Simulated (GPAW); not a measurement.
**How little is enough? Convergence of the optics of MgO (Periclase)**

Aim: the local-field cutoff that the static response and the spectrum of MgO (Periclase) need.

Method: DFT, PBE, plane-wave PAW (GPAW data sets), scalar-relativistic, RPA, optical limit, in GPAW 26.7.0.

The database entry behind the starting cell differs from later determinations by our own check (about 0.1 % long), so it need not match the best structure at ambient conditions.

## 1. Starting point

Symmetry: Fm-3m, No. 225, cubic system. The conventional cell has a = 4.217 Å, b = 4.217 Å, c = 4.217 Å, α = 90.00°, β = 90.00°, γ = 90.00°. Nearest to Mg lie 6 O at 2.11 Å. Nearest to O lie 6 Mg at 2.11 Å. Farther neighbours and most contacts between anions are not listed.

Coordinates:

```xyz
2
Lattice="0.0000 2.1085 2.1085 2.1085 0.0000 2.1085 2.1085 2.1085 0.0000" Properties=species:S:1:pos:R:3 pbc="T T T"
Mg    0.0000    0.0000    0.0000
O     2.1085    2.1085    2.1085
```

## 2. Spectrum

Local fields come from the short-wavelength part of the response; the cutoff sets how many plane waves describe it.

df.py

```python
from gpaw.response.df import DielectricFunction

df = DielectricFunction('full.gpw', frequencies={'type': 'nonlinear', 'domega0': 0.03, 'omega2': 8},
                        ecut=20,
                        eta=0.12,
                        nbands=22,
                        txt='df.txt')
for direction in ['x']:
    df.get_dielectric_function(xc='RPA', direction=direction, filename=f'df_{direction}.csv')
```

Launch:

```console
$ OMP_NUM_THREADS=1 python df.py
```

Numbers of over 12 decimals in the logs are rounded to 6 here.

Output:

```text
Using integrator: PointIntegrator
NonLinearFrequencyDescriptor(from 0.000 to 119.164 eV, 555 points)
Nonperiodic BCs:  [False False False]
Using integrator: PointIntegrator
NonLinearFrequencyDescriptor(from 0.000 to 119.164 eV, 555 points)
Nonperiodic BCs:  [False False False]

Calculating chi0 body with:
    Ground state adapter containing:
    Number of spins: 1
    Number of kpoints: 4913
    Number of irreducible kpoints: 165
    Number of completely occupied states: 8
    Number of partially occupied states: 8

    Linear response parametrization:
    q_c: [0.0, 0.0, 0.0]
[...]
Calculating chi0 optical extensions with:
    Ground state adapter containing:
    Number of spins: 1
    Number of kpoints: 4913
    Number of irreducible kpoints: 165
    Number of completely occupied states: 8
    Number of partially occupied states: 8

    Linear response parametrization:
    Number of frequency points: 555
    Planewave cutoff: 20.0
    Number of bands: 22
    Number of planewaves: 1
    Broadening (eta): 0.12
Integrating chi0 head and wings.

Symmetries of q_c:
    Direct symmetries (Uq -> q): 48
    Indirect symmetries (TUq -> q): 0
In total 48 allowed symmetries.

165 groups of equivalent kpoints. 96.641563% reduction.

Integral kind: spectral function wings
```

Wall time 8.1 s (1 thread of Arm Neoverse V2, shared host); peak memory 0.2 GiB.

The Im ε, E ∥ x has structure finer than the step of the table below, so its rows give means over 0.5 eV, whole bins alone (the curve runs from 0 to 14.0 eV). Peaks (eV: height): 8.70: 3.62, 11.10: 5.62.

Values under the direct gap are tails of Lorentzian lines. Table of Im ε, E ∥ x by photon energy; means over each step:

photon energy (eV), Im ε, E ∥ x and a bar:
```
      0.5       0.00 
      1.0       0.01 
      1.5       0.01 
      2.0       0.01 
      2.5       0.02 
      3.0       0.02 
      3.5       0.03 
      4.0       0.05 
      4.5       0.12 #
      5.0       0.47 ###
      5.5       0.80 #####
      6.0       0.90 #####
      6.5       1.06 ######
      7.0       1.30 ########
      7.5       1.42 ########
      8.0       1.89 ###########
      8.5       2.85 #################
      9.0       3.23 ###################
      9.5       2.99 ##################
     10.0       2.71 ################
     10.5       3.57 #####################
     11.0       5.06 ##############################
     11.5       4.12 ########################
     12.0       3.40 ####################
     12.5       2.87 #################
     13.0       2.71 ################
     13.5       2.10 ############
```

## 3. Local-field cutoff

This series holds local fields. The dielectric matrix grows with this cutoff, and its cost grows faster.

Edit df.py of step 2 so:

```diff
@@ -3,3 +3,3 @@
 df = DielectricFunction('full.gpw', frequencies={'type': 'nonlinear', 'domega0': 0.03, 'omega2': 8},
-                        ecut=20,
+                        ecut=35,
                         eta=0.12,
```

The other runs of the series differ from it in this setting alone.

| local-field cutoff | electronic dielectric constant ε∞, mean over x, y and z (by symmetry where fewer were run) | against the last (%) | main peak (eV) | curve against the last (%) | time | memory (GiB) |
| --- | --- | --- | --- | --- | --- | --- |
| 20 eV | 3.178 | +7.10 | 11.13 | 13.5 | 8.1 s | 0.2 |
| 35 eV | 3.037 | +2.36 | 11.15 | 10.8 | 8.3 s | 0.21 |
| 50 eV | 3.037 | +2.36 | 11.15 | 10.8 | 8.3 s | 0.21 |
| 90 eV | 3.025 | +1.94 | 11.16 | 7.3 | 8.5 s | 0.22 |
| 110 eV | 2.986 | +0.65 | 11.17 | 2.4 | 9.3 s | 0.29 |
| 140 eV | 2.984 | +0.58 | 11.17 | 2.1 | 9.4 s | 0.31 |
| 180 eV | 2.972 | +0.17 | 11.18 | 0.6 | 12 s | 0.52 |
| 230 eV | 2.967 | +0.00 | 11.18 | 0.0 | 16 s | 0.92 |

The curve's departure is the area between Im ε of a run and of the last, over the area under the last, as far as both reach. Times are for 1 thread of Arm Neoverse V2, shared host.

The Im ε has structure finer than the step of the table below, so its rows give means over 0.25 eV, whole bins alone (the curve runs from 0 to 14.0 eV). Peaks (eV: height): 20 eV 8.704: 3.62, 11.103: 5.62; 110 eV 8.767: 3.26, 11.177: 5.07; 230 eV 8.767: 3.14, 11.177: 5.14.

The runs together. Im ε against photon energy; means over each step:

| photon energy (eV) | 20 eV | 110 eV | 230 eV |
| --- | --- | --- | --- |
| 0.25 | 0.00126 | 0.00113 | 0.00110 |
| 0.50 | 0.00254 | 0.00227 | 0.00222 |
| 0.75 | 0.00385 | 0.00344 | 0.00336 |
| 1.00 | 0.00520 | 0.00466 | 0.00454 |
| 1.25 | 0.00662 | 0.00593 | 0.00578 |
| 1.50 | 0.00814 | 0.00729 | 0.00710 |
| 1.75 | 0.00977 | 0.00875 | 0.00852 |
| 2.00 | 0.0116 | 0.0103 | 0.0101 |
| 2.25 | 0.0135 | 0.0121 | 0.0118 |
| 2.50 | 0.0158 | 0.0141 | 0.0137 |
| 2.75 | 0.0184 | 0.0165 | 0.0160 |
| 3.00 | 0.0214 | 0.0192 | 0.0187 |
| 3.25 | 0.0252 | 0.0226 | 0.0219 |
| 3.50 | 0.0299 | 0.0268 | 0.0260 |
| 3.75 | 0.0363 | 0.0326 | 0.0316 |
| 4.00 | 0.0457 | 0.0411 | 0.0397 |
| 4.25 | 0.0620 | 0.0558 | 0.0538 |
| 4.50 | 0.105 | 0.0945 | 0.0909 |
| 4.75 | 0.231 | 0.209 | 0.201 |
| 5.00 | 0.517 | 0.469 | 0.450 |
| 5.25 | 0.607 | 0.548 | 0.525 |
| 5.50 | 0.833 | 0.751 | 0.718 |
| 5.75 | 0.768 | 0.700 | 0.671 |
| 6.00 | 0.889 | 0.784 | 0.745 |
| 6.25 | 1.19 | 1.07 | 1.02 |
| 6.50 | 0.994 | 0.902 | 0.862 |
| 6.75 | 1.10 | 0.971 | 0.922 |
| 7.00 | 1.30 | 1.14 | 1.08 |
| 7.25 | 1.39 | 1.24 | 1.18 |
| 7.50 | 1.41 | 1.24 | 1.17 |
| 7.75 | 1.60 | 1.38 | 1.30 |
| 8.00 | 1.88 | 1.63 | 1.54 |
| 8.25 | 2.30 | 1.96 | 1.85 |
| 8.50 | 2.72 | 2.33 | 2.21 |
| 8.75 | 3.40 | 3.04 | 2.91 |
| 9.00 | 3.16 | 2.90 | 2.81 |
| 9.25 | 3.15 | 3.00 | 2.94 |
| 9.50 | 2.88 | 2.74 | 2.69 |
| 9.75 | 3.06 | 2.97 | 2.95 |
| 10.00 | 2.55 | 2.50 | 2.49 |
| 10.25 | 3.06 | 2.84 | 2.82 |
| 10.50 | 3.55 | 3.29 | 3.31 |
| 10.75 | 4.09 | 3.54 | 3.56 |
| 11.00 | 5.21 | 4.46 | 4.49 |
| 11.25 | 5.13 | 4.76 | 4.86 |
| 11.50 | 4.02 | 3.83 | 3.94 |
| 11.75 | 3.72 | 3.36 | 3.45 |
| 12.00 | 3.39 | 3.09 | 3.17 |
| 12.25 | 2.95 | 2.60 | 2.66 |
| 12.50 | 2.87 | 2.39 | 2.43 |
| 12.75 | 2.81 | 2.31 | 2.33 |
| 13.00 | 2.74 | 2.25 | 2.26 |
| 13.25 | 2.43 | 2.05 | 2.05 |
| 13.50 | 2.04 | 1.61 | 1.61 |
| 13.75 | 2.14 | 1.60 | 1.59 |

From 110 eV on, the result stays within 1 % of the last run, at 57 % of its time. The whole curve is within 5 % from 110 eV on. The first run holds no local fields at all, since the cutoff lies under the shortest reciprocal vector.

## 4. What came out

| Item | Value |
| --- | --- |
| local-field cutoff | 110 eV (2.986, 9.3 s) |

Settings that hold the static response within 1 %: local-field cutoff: 110 eV. The cheapest run is off by 7.1 %. For the whole curve within 5 %: local-field cutoff: 110 eV. The other settings weren't varied here. Convergence concerns the numerics only. Excitons and phonon-assisted transitions are missing; PBE gaps are as a rule too small, which pulls the onset down and ε∞ up. The sum runs over mesh points, so small or evenly spaced maxima can still be ripples of the mesh. The local-field cutoff is low, so local fields may not be converged. In this version of GPAW the matrix elements of the optical limit are incomplete, which can lower ε − 1 by up to a tenth where first-row anions or d states rule, and shift it by more in d metals.

[Machine, clock and banner lines and Python warnings are left out of the logs.]

[Logs are printed without paths, hosts, clocks, repeated set-up lines and the standing remarks that a program may print on its own settings, such as how far it seeks lower states.]

[Hosts, paths, dates, database ids (printed as entryN), source tags and the programs' standing remarks are cut or masked in the printed files.]
